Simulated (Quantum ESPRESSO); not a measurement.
# Band extrema and thermoelectric coefficients of Rb2Te, part 2 of 5

How do electrons and holes move in Rb2Te? Find the band edges, their curvature and the transport coefficients against doping.

Quantum ESPRESSO 7.5; DFT LDA, scalar-relativistic, plane waves, GBRV ultrasoft pseudopotentials.

So far, gap on the ground-state mesh (eV): step 2 (a first look on a coarse mesh) 1.65.

## 3. Relaxing the structure

Gaps and masses hang on the geometry, which is therefore relaxed at this level first.

relax.in reads:

```
 &control
    calculation='vc-relax',
    prefix='x',
    outdir='./tmp',
    pseudo_dir='./pseudo',
    tprnfor=.true.,
    tstress=.true.,
    forc_conv_thr=2.0d-05,
    etot_conv_thr=1.0d-07,
    nstep=40,
 /
 &system
    ibrav=0,
    nat=3,
    ntyp=2,
    ecutwfc=40.0,
    ecutrho=240.0,
    occupations='fixed',
    nbnd=14,
 /
 &electrons
    conv_thr=1.0d-11,
    mixing_beta=0.7,
    electron_maxstep=100,
 /
 &ions
 /
 &cell
    press_conv_thr=0.1,
 /
ATOMIC_SPECIES
 Rb     85.4678  Rb.upf
 Te    127.6000  Te.upf
CELL_PARAMETERS angstrom
     0.000000000    4.281104000    4.281104000
     4.281104000    0.000000000    4.281104000
     4.281104000    4.281104000    0.000000000
ATOMIC_POSITIONS crystal
 Rb     0.250000000   0.250000000   0.250000000
 Rb     0.750000000   0.750000000   0.750000000
 Te     0.000000000   0.000000000   0.000000000
K_POINTS automatic
 6 6 6 0 0 0
```

Started as:

```
$ OMP_NUM_THREADS=1 mpirun -n 4 pw.x -nk 4 -in relax.in > relax.out
```

Log:

```text
[banner, memory and clock lines left out]
Program PWSCF v.7.5

     Message from routine setup:
     using ibrav=0 with symmetry is DISCOURAGED, use correct ibrav instead

     G-vector sticks info

     bravais-lattice index     =            0
     lattice parameter (alat)  =      11.4411  a.u.
     unit-cell volume          =    1058.9951 (a.u.)^3
     number of atoms/cell      =            3
     number of atomic types    =            2
     number of electrons       =        24.00
     number of Kohn-Sham states=           14
     kinetic-energy cutoff     =      40.0000  Ry
     charge density cutoff     =     240.0000  Ry
     scf convergence threshold =      1.0E-11
     mixing beta               =       0.7000
     number of iterations used =            8  plain     mixing
     energy convergence thresh.=      1.0E-07
     force convergence thresh. =      2.0E-05
     press convergence thresh. =      1.0E-01
     Exchange-correlation= SLA  PZ   NOGX NOGC
                           (   1   1   0   0   0   0   0)
     nstep                     =           40

     celldm(1)=  11.441149  celldm(2)=   0.000000  celldm(3)=   0.000000
     celldm(4)=   0.000000  celldm(5)=   0.000000  celldm(6)=   0.000000

     crystal axes: (cart. coord. in units of alat)
               a(1) = (   0.000000   0.707107   0.707107 )
               a(2) = (   0.707107   0.000000   0.707107 )
               a(3) = (   0.707107   0.707107   0.000000 )

     reciprocal axes: (cart. coord. in units 2 pi/alat)
               b(1) = ( -0.707107  0.707107  0.707107 )
               b(2) = (  0.707107 -0.707107  0.707107 )
               b(3) = (  0.707107  0.707107 -0.707107 )

     PseudoPot. # 1 for Rb read from file:
     ./pseudo/Rb.upf
     Pseudo is Ultrasoft + core correction, Zval =  9.0
     Using radial grid of  881 points,  6 beta functions with:
                l(1) =   0
                l(2) =   0
                l(3) =   1
                l(4) =   1
                l(5) =   2
                l(6) =   2
     Q(r) pseudized with  8 coefficients,  rinner =    1.900   1.900   1.900
                                                       1.900   1.900

     PseudoPot. # 2 for Te read from file:
     ./pseudo/Te.upf
     Pseudo is Ultrasoft + core correction, Zval =  6.0
     Using radial grid of  891 points,  5 beta functions with:
                l(1) =   0
                l(2) =   0
                l(3) =   1
                l(4) =   1
                l(5) =   2
     Q(r) pseudized with  6 coefficients,  rinner =    1.800   1.800   1.800
                                                       1.800   1.800

     atomic species   valence    mass     pseudopotential
     Rb                9.00    85.46780     Rb( 1.00)
     Te                6.00   127.60000     Te( 1.00)

     48 Sym. Ops., with inversion, found

   Cartesian axes

     site n.     atom                  positions (alat units)
         1        Rb     tau(   1) = (   0.3535534   0.3535534   0.3535534  )
         2        Rb     tau(   2) = (   1.0606602   1.0606602   1.0606602  )
         3        Te     tau(   3) = (   0.0000000   0.0000000   0.0000000  )

     number of k points=    16
                       cart. coord. in units 2pi/alat
        k(    1) = (   0.0000000   0.0000000   0.0000000), wk =   0.0092593
        k(    2) = (   0.1178511   0.1178511  -0.1178511), wk =   0.0740741
        k(    3) = (   0.2357023   0.2357023  -0.2357023), wk =   0.0740741
        k(    4) = (  -0.3535534  -0.3535534   0.3535534), wk =   0.0370370
        k(    5) = (   0.2357023   0.0000000  -0.0000000), wk =   0.0555556
        k(    6) = (   0.3535534   0.1178511  -0.1178511), wk =   0.2222222
        k(    7) = (  -0.2357023  -0.4714045   0.4714045), wk =   0.2222222
        k(    8) = (  -0.1178511  -0.3535534   0.3535534), wk =   0.2222222
        k(    9) = (   0.0000000  -0.2357023   0.2357023), wk =   0.1111111
        k(   10) = (   0.4714045   0.0000000  -0.0000000), wk =   0.0555556
        k(   11) = (  -0.1178511  -0.5892557   0.5892557), wk =   0.2222222
        k(   12) = (  -0.0000000  -0.4714045   0.4714045), wk =   0.1111111
        k(   13) = (  -0.7071068   0.0000000   0.0000000), wk =   0.0277778
        k(   14) = (  -0.2357023  -0.4714045   0.7071068), wk =   0.2222222
        k(   15) = (  -0.1178511  -0.3535534   0.5892557), wk =   0.2222222
        k(   16) = (  -0.7071068   0.2357023   0.0000000), wk =   0.1111111

     Dense  grid:    66299 G-vectors     FFT dimensions: (  60,  60,  60)

     Smooth grid:    36085 G-vectors     FFT dimensions: (  48,  48,  48)

     Initial potential from superposition of free atoms

     starting charge      22.9911, renormalised to      24.0000

     negative rho (up, down):  1.325E-01 0.000E+00
     Starting wfcs are   24 randomized atomic wfcs

     per-process dynamical memory:    54.9 Mb

     Self-consistent Calculation

     iteration #  1     ecut=    40.00 Ry     beta= 0.70
     Davidson diagonalization with overlap
     ethr =  1.00E-02,  avg # of iterations =  2.2

     negative rho (up, down):  1.246E-01 0.000E+00

     total energy              =    -133.17129645 Ry
     estimated scf accuracy    <       0.32638346 Ry

     iteration #  2     ecut=    40.00 Ry     beta= 0.70
     Davidson diagonalization with overlap
     ethr =  1.36E-03,  avg # of iterations =  2.6

     negative rho (up, down):  1.269E-01 0.000E+00

     total energy              =    -133.26192930 Ry
     estimated scf accuracy    <       0.11151576 Ry

     iteration #  3     ecut=    40.00 Ry     beta= 0.70
     Davidson diagonalization with overlap
     ethr =  4.65E-04,  avg # of iterations =  2.1

     negative rho (up, down):  1.278E-01 0.000E+00

     total energy              =    -133.28635867 Ry
     estimated scf accuracy    <       0.00147388 Ry

     iteration #  4     ecut=    40.00 Ry     beta= 0.70
     Davidson diagonalization with overlap
     ethr =  6.14E-06,  avg # of iterations =  5.2

     negative rho (up, down):  1.276E-01 0.000E+00

     total energy              =    -133.28679860 Ry
     estimated scf accuracy    <       0.00021453 Ry

     iteration #  5     ecut=    40.00 Ry     beta= 0.70
     Davidson diagonalization with overlap
     ethr =  8.94E-07,  avg # of iterations =  2.9

     negative rho (up, down):  1.274E-01 0.000E+00

     total energy              =    -133.28685171 Ry
     estimated scf accuracy    <       0.00000364 Ry

     iteration #  6     ecut=    40.00 Ry     beta= 0.70
     Davidson diagonalization with overlap
     ethr =  1.52E-08,  avg # of iterations =  5.0

[...]
Using radial grid of  891 points,  5 beta functions with:
                l(1) =   0
                l(2) =   0
                l(3) =   1
                l(4) =   1
                l(5) =   2
     Q(r) pseudized with  6 coefficients,  rinner =    1.800   1.800   1.800
                                                       1.800   1.800

     atomic species   valence    mass     pseudopotential
     Rb                9.00    85.46780     Rb( 1.00)
     Te                6.00   127.60000     Te( 1.00)

     48 Sym. Ops., with inversion, found

   Cartesian axes

     site n.     atom                  positions (alat units)
         1        Rb     tau(   1) = (   0.3411169   0.3411169   0.3411169  )
         2        Rb     tau(   2) = (   1.0233506   1.0233506   1.0233506  )
         3        Te     tau(   3) = (  -0.0000000  -0.0000000   0.0000000  )

     number of k points=    16
                       cart. coord. in units 2pi/alat
[...]
k(    9) = (   0.0000000  -0.2442956   0.2442956), wk =   0.1111111
        k(   10) = (   0.4885911  -0.0000000   0.0000000), wk =   0.0555556
        k(   11) = (  -0.1221478  -0.6107389   0.6107389), wk =   0.2222222
        k(   12) = (  -0.0000000  -0.4885911   0.4885911), wk =   0.1111111
        k(   13) = (  -0.7328867   0.0000000   0.0000000), wk =   0.0277778
        k(   14) = (  -0.2442956  -0.4885911   0.7328867), wk =   0.2222222
        k(   15) = (  -0.1221478  -0.3664433   0.6107389), wk =   0.2222222
        k(   16) = (  -0.7328867   0.2442956   0.0000000), wk =   0.1111111

     Dense  grid:    59679 G-vectors     FFT dimensions: (  60,  60,  60)

     Smooth grid:    32647 G-vectors     FFT dimensions: (  45,  45,  45)

     Initial potential from superposition of free atoms

     starting charge      22.9911, renormalised to      24.0000

[...]
Starting wfcs are   24 randomized atomic wfcs

     per-process dynamical memory:    69.5 Mb

     Self-consistent Calculation

[...]
total energy              =    -133.29194284 Ry
[...]
iteration #  6     ecut=    40.00 Ry     beta= 0.70
     Davidson diagonalization with overlap
     ethr =  5.29E-09,  avg # of iterations =  5.0

[...]
total energy              =    -133.29194443 Ry
     estimated scf accuracy    <       0.00000011 Ry

     iteration #  7     ecut=    40.00 Ry     beta= 0.70
     Davidson diagonalization with overlap
     ethr =  4.79E-10,  avg # of iterations =  3.1

[...]
total energy              =    -133.29194447 Ry
     estimated scf accuracy    <       0.00000002 Ry

     iteration #  8     ecut=    40.00 Ry     beta= 0.70
     Davidson diagonalization with overlap
     ethr =  7.25E-11,  avg # of iterations =  2.2

     negative rho (up, down):  1.261E-01 0.000E+00

     total energy              =    -133.29194448 Ry
     estimated scf accuracy    <          1.0E-10 Ry

     iteration #  9     ecut=    40.00 Ry     beta= 0.70
     Davidson diagonalization with overlap
     ethr =  4.36E-13,  avg # of iterations =  5.8

     negative rho (up, down):  1.261E-01 0.000E+00

     total energy              =    -133.29194448 Ry
     estimated scf accuracy    <          3.4E-10 Ry

     iteration # 10     ecut=    40.00 Ry     beta= 0.70
     Davidson diagonalization with overlap
     ethr =  4.36E-13,  avg # of iterations =  3.0

     negative rho (up, down):  1.261E-01 0.000E+00

     total energy              =    -133.29194448 Ry
     estimated scf accuracy    <          1.1E-12 Ry

     iteration # 11     ecut=    40.00 Ry     beta= 0.70
     Davidson diagonalization with overlap
     ethr =  1.00E-13,  avg # of iterations =  1.1

     negative rho (up, down):  1.261E-01 0.000E+00

     total energy              =    -133.29194448 Ry
     estimated scf accuracy    <          9.5E-13 Ry

     iteration # 12     ecut=    40.00 Ry     beta= 0.70
     Davidson diagonalization with overlap
     ethr =  1.00E-13,  avg # of iterations =  1.0

     negative rho (up, down):  1.261E-01 0.000E+00

     total energy              =    -133.29194448 Ry
     estimated scf accuracy    <          1.6E-13 Ry

     iteration # 13     ecut=    40.00 Ry     beta= 0.70
     Davidson diagonalization with overlap
     ethr =  1.00E-13,  avg # of iterations =  1.0

     negative rho (up, down):  1.261E-01 0.000E+00

     End of self-consistent calculation

          k = 0.0000 0.0000 0.0000 (  4015 PWs)   bands (ev):

[...]
k = 0.1221 0.1221-0.1221 (  4047 PWs)   bands (ev):

[...]
k = 0.2443 0.2443-0.2443 (  4068 PWs)   bands (ev):

[...]
k =-0.3664-0.3664 0.3664 (  4092 PWs)   bands (ev):

[...]
k = 0.2443-0.0000 0.0000 (  4056 PWs)   bands (ev):

[...]
k = 0.3664 0.1221-0.1221 (  4051 PWs)   bands (ev):

[...]
k =-0.2443-0.4886 0.4886 (  4050 PWs)   bands (ev):

[...]
k =-0.1221-0.3664 0.3664 (  4063 PWs)   bands (ev):

[...]
k = 0.0000-0.2443 0.2443 (  4059 PWs)   bands (ev):

   -23.5834 -23.5440  -7.8976  -7.7806  -7.7634  -7.7588  -7.6677  -7.5639
[...]
k = 0.4886-0.0000 0.0000 (  4056 PWs)   bands (ev):

   -23.5781 -23.5486  -8.0254  -7.8889  -7.8889  -7.5928  -7.5527  -7.5527
[...]
k =-0.1221-0.6107 0.6107 (  4072 PWs)   bands (ev):

   -23.5717 -23.5547  -8.1040  -7.8886  -7.8812  -7.5726  -7.5653  -7.5359
[...]
k =-0.0000-0.4886 0.4886 (  4087 PWs)   bands (ev):

   -23.5632 -23.5632  -8.0885  -7.8646  -7.8284  -7.6355  -7.6173  -7.5255
    -5.7350   2.0830   2.2575   2.5769   5.7574   6.9348

          k =-0.7329 0.0000 0.0000 (  4088 PWs)   bands (ev):

   -23.5729 -23.5533  -8.1452  -7.9066  -7.9066  -7.5420  -7.5420  -7.5081
    -5.7259   1.7002   2.6417   2.6417   5.4342   6.5069

          k =-0.2443-0.4886 0.7329 (  4072 PWs)   bands (ev):

   -23.5732 -23.5535  -8.0338  -7.8885  -7.8042  -7.6563  -7.6037  -7.5436
    -5.7736   1.9415   2.4046   2.5534   5.8807   7.0770

          k =-0.1221-0.3664 0.6107 (  4066 PWs)   bands (ev):

   -23.5632 -23.5632  -8.0845  -7.9056  -7.7347  -7.7306  -7.5550  -7.5494
    -5.7350   2.0979   2.2274   2.5934   5.7619   7.0926

          k =-0.7329 0.2443 0.0000 (  4086 PWs)   bands (ev):

   -23.5681 -23.5582  -8.1284  -7.9266  -7.8195  -7.6374  -7.5337  -7.5164
    -5.7218   1.9193   2.3850   2.6344   5.5531   6.8355

     highest occupied, lowest unoccupied level (ev):     2.6417    4.4497

!    total energy              =    -133.29194448 Ry
     estimated scf accuracy    <          6.2E-14 Ry

     The total energy is the sum of the following terms:
     one-electron contribution =     -36.93758431 Ry
     hartree contribution      =      24.78209960 Ry
     xc contribution           =     -40.58098517 Ry
     ewald contribution        =     -80.55547460 Ry

     convergence has been achieved in  13 iterations

     negative rho (up, down):  1.261E-01 0.000E+00

     Forces acting on atoms (cartesian axes, Ry/au):

     atom    1 type  1   force =    -0.00000000    0.00000000    0.00000000
     atom    2 type  1   force =     0.00000000    0.00000000   -0.00000000
     atom    3 type  2   force =     0.00000000   -0.00000000    0.00000000

     Total force =     0.000000     Total SCF correction =     0.000000

     Computing stress (Cartesian axis) and pressure

     negative rho (up, down):  1.261E-01 0.000E+00
          total   stress  (Ry/bohr**3)                   (kbar)     P=       -0.00
  -0.00000003  -0.00000000   0.00000000           -0.00       -0.00        0.00
  -0.00000000  -0.00000003  -0.00000000           -0.00       -0.00       -0.00
  -0.00000000   0.00000000  -0.00000003           -0.00        0.00       -0.00

     XML data file, charge density, pseudopotentials, collected wavefunctions
```

It took 70 s on 4 MPI ranks of Intel Xeon Platinum 8488C (Sapphire Rapids), shared host; peak memory 0.17 GiB.

Step by step:

```csv
step,energy less that of the first step (eV),largest force (eV/Å),volume (Å³)
1,0.0000,0.0000,156.93
2,-0.0079,0.0000,155.91
3,-0.0188,0.0000,154.39
4,-0.0335,0.0000,152.13
5,-0.0511,0.0000,148.79
6,-0.0668,0.0000,143.86
7,-0.0693,0.0000,140.65
8,-0.0693,0.0000,140.95
9,-0.0693,0.0000,140.94
10,-0.0692,0.0000,140.94
```

```csv
"conventional cell, symmetrised",before,after,change
a (Å),8.562,8.261,-3.5 %
b (Å),8.562,8.261,-3.5 %
c (Å),8.562,8.261,-3.5 %
volume (Å³/atom),52.31,46.98,-10.2 %
```

The relaxed structure:

```xyz
3
Lattice="0.0000 4.1305 4.1305 4.1305 0.0000 4.1305 4.1305 4.1305 0.0000" Properties=species:S:1:pos:R:3 pbc="T T T"
Rb    2.0653    2.0653    2.0653
Rb    6.1958    6.1958    6.1958
Te    0.0000    0.0000    0.0000
```

This step gave:

```yaml
free_energy: -1813.5293 eV
energy_per_atom: -604.5098 eV
volume_per_atom: 46.98 Å³
pressure: 0 GPa
gap_on_the_ground_state_mesh: 1.808 eV
```

The cell shrank by 10.2 % in volume.

[end of part 2 of 5]

[Launcher and loader lines and one remark on files are left out of these logs.]

[Logs are printed without paths, hosts, clocks, repeated set-up lines and the standing remarks that a program may print on its own settings, such as how far it seeks lower states.]

[Hosts, paths, dates, database ids (printed as entryN), source tags and the programs' standing remarks are cut or masked in the printed files.]
